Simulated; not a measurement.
# Fe: easy axis and its convergence

Wanted: the anisotropy energy of Fe on more than one mesh.

Calculated with an electronic-structure code; PBEsol; plane-wave spin-polarised DFT, collinear, default PAW files, self-consistent single point.

This is a report of a sequence of runs, with most program output left out.

The database entry behind the starting cell differs from later determinations by our own check (an axis about 0.7 % long against later determinations), so it need not match the best structure at ambient conditions.

In doubt: warnings of the run leave room for a lower electronic state (in some of the runs), so energies may not be the lowest and differences between runs may mislead; with these light elements the anisotropy can lie near the numerical noise (steps 3, 4), which bears on the anisotropy.

## Step 1: The structure

Symmetry: Im-3m, No. 229, cubic system. Conventional cell: a = 2.886 Å, b = 2.886 Å, c = 2.886 Å, α = 90.00°, β = 90.00°, γ = 90.00°. Fe has 8 Fe at 2.50 Å nearest.

## Step 2: The magnetic state

The anisotropy is taken about the ferromagnetic state from the start «ferro +», the lowest with moments of 3 typed orders that finished; other orders were not tried. Wavevectors q are in fractions of the reciprocal vectors of the smallest cell of the crystal, not of the conventional one.

Contents of input.yaml:

```yaml
crystal:
  lattice:
    - [-1.443, 1.443, 1.443]
    - [1.443, -1.443, 1.443]
    - [1.443, 1.443, -1.443]
  atoms:
    - { symbol: Fe, position: [0.0, 0.0, 0.0], spin: 2.8 }
magnetization:
  spin_polarized: true
kpoints:
  mp_grid: { grid: [22, 22, 22] }
hamiltonian:
  xc: pbesol
scf:
  occupations: { method: fermi_dirac, width: 0.15 }
checkpoint:
  write: ground.run
  compress: false
  write_wavefunctions: false
  write_every: 100000
```

Command:

```
$ dft run input.yaml --threads 4 --pin off --max-ram 8192MiB --backend cpu --events-out ev --progress --plain --runs-dir out
```

Elapsed: 2.3 s, on 4 threads of Arm Neoverse V2, shared host; peak memory 0.35 GiB.

Site moment by atom:

| atom | site moment (μB) |
| --- | --- |
| Fe1 | 2.32 |

## Step 3: Anisotropy on a 14×14×14 mesh

Without spin–orbit coupling the computed energy does not depend on the moments' direction. This run adds it in second variation and turns the moments along several directions.

input.yaml, the sections that differ from step 2:

```yaml
crystal:
  lattice:
    - [-1.443, 1.443, 1.443]
    - [1.443, -1.443, 1.443]
    - [1.443, 1.443, -1.443]
  atoms:
    - { symbol: Fe, position: [0.0, 0.0, 0.0], spin: 2.3 }
scf:
  occupations: { method: fermi_dirac, width: 0.15 }
  lower_state_search: "off"
output:
  eigenstates:
    nscf_kmesh: { grid: [14, 14, 14] }
    top_band: c16
    magnetocrystalline_anisotropy: {}
checkpoint:
  read: ground.run
# magnetization, kpoints, hamiltonian: as in step 2
```

Run time: 12 s. Hardware: 4 threads; peak memory 0.35 GiB.

This step gave:

| Property | Result |
| --- | --- |
| free energy | -4448.8105 eV |
| magnetization | 2.276 μB |
| symmetry operations | 48 |
| final state | ferromagnetic |
| kernel scale | 1.004 |
| Goldstone residual | 0.008167 |
| cubic constants K1, K2 | 4.96e-4, -3.97e-6 meV |
| cubic K1, K2 by tetrahedra | -0.02492, 0.2512 meV |

Force theorem, second variation; meV a cell from the first direction. Anisotropy, by row:

| x | y | z | energy (meV) | energy tetrahedra (meV) | beyond first order (meV) | spread (meV) | spread tetrahedra (meV) | on atom Fe1 (meV) |
| --- | --- | --- | --- | --- | --- | --- | --- | --- |
| 0 | 0 | 1 | 0 | 0 | 1.34e-5 | 0 | 0 | 0 |
| 0.7071 | 0.7071 | 0 | 1.24e-4 | -0.006229 | 1.89e-5 | 0.01573 | 0.08317 | 2.59e-4 |
| 0.5774 | 0.5774 | 0.5774 | 1.65e-4 | 9.98e-4 | 2.07e-5 | 0.01098 | 0.0817 | 3.44e-4 |

Energies count from the first direction. The columns «spread» are the scatter between sub-meshes. A cell here is the cell of the run, with 1 atoms. «Beyond first order» is the run's estimate of what its approximation leaves out. The last columns give the parts found on single atoms, which need not add up to the whole.

The directions spread over 1.7e-4 meV a cell, the easiest of those tried, (0.00, 0.00, 1.00), lying 0° from the conventional c axis. The largest of the run's measures of uncertainty (scatter between sub-meshes where computed, gap between the sums, terms beyond first order) is 0.0832 meV.

## Step 4: Anisotropy on a 28×28×28 mesh

Differences of this size are sensitive to the sampling, so the pass is repeated on another mesh.

input.yaml: that of step 3 with these lines changed.

```diff
@@ -18,3 +18,3 @@
   eigenstates:
-    nscf_kmesh: { grid: [14, 14, 14] }
+    nscf_kmesh: { grid: [28, 28, 28] }
     top_band: c16
```

Wall time 16 s (4 threads); peak memory 0.74 GiB; 61 s of CPU time.

Numbers from this step:

```yaml
free_energy: -4448.8105 eV
magnetization: 2.276 μB
symmetry_operations: 48
final_state: ferromagnetic
kernel_scale: 1.004
goldstone_residual: 0.008200
cubic_constants_k1_k2: 5.29e-4, -2.79e-6 meV
cubic_k1_k2_by_tetrahedra: 0.004510, -0.003666 meV
```

Force theorem, second variation; meV a cell from the first direction. Anisotropy, by row:

| x | y | z | energy (meV) | energy tetrahedra (meV) | beyond first order (meV) | spread (meV) | spread tetrahedra (meV) | on atom Fe1 (meV) |
| --- | --- | --- | --- | --- | --- | --- | --- | --- |
| 0 | 0 | 1 | 0 | 0 | 1.39e-5 | 0 | 0 | 0 |
| 0.7071 | 0.7071 | 0 | 1.32e-4 | 0.001127 | 1.91e-5 | 0.00256 | 0.05501 | 2.75e-4 |
| 0.5774 | 0.5774 | 0.5774 | 1.76e-4 | 0.001367 | 2.08e-5 | 0.002939 | 0.03539 | 3.67e-4 |

The directions spread over 1.8e-4 meV a cell, the easiest of those tried, (0.00, 0.00, 1.00), lying 0° from the conventional c axis. The largest of the run's measures of uncertainty (scatter between sub-meshes where computed, gap between the sums, terms beyond first order) is 0.0550 meV.

## Step 5: The meshes together

| mesh | range of energies (meV a cell) | easiest, from c (°) | time |
| --- | --- | --- | --- |
| 14×14×14 | 1.7e-4 | 0 | 12 s |
| 28×28×28 | 1.8e-4 | 0 | 16 s |

## Step 6: What came out

- spread of the directions' energies: 1.8e-4 meV a cell
- largest measure of uncertainty: 0.0550 meV

In words: The easy direction is not determined: the directions spread over 1.8e-4 meV a cell, while its error estimate, its scatter between sub-meshes or the gap between its two sums reaches 0.0550 meV. Between the last two meshes the direction of the smeared sum stays and the size goes from 1.7e-4 to 1.8e-4 meV. The sum by tetrahedra picks another easy direction than the smeared sum on 14×14×14.

To bear in mind: The dipole–dipole energy is not included. The cell is a database entry; whether it is the phase that this substance takes at low temperature was not checked, so the results belong to this structure alone.

[Logs and program files are shortened in this print: banners, set-up blocks, solver, clock and traceback lines can be left out without a mark of their own.]

[Logs are printed without paths, hosts, clocks, repeated set-up lines and the standing remarks that a program may print on its own settings, such as how far it seeks lower states.]

[Hosts, paths, dates, database ids (printed as entryN), source tags and the programs' standing remarks are cut or masked in the printed files.]

[Where a cell is said to come from a database of computed structures, the database is the Materials Project.]
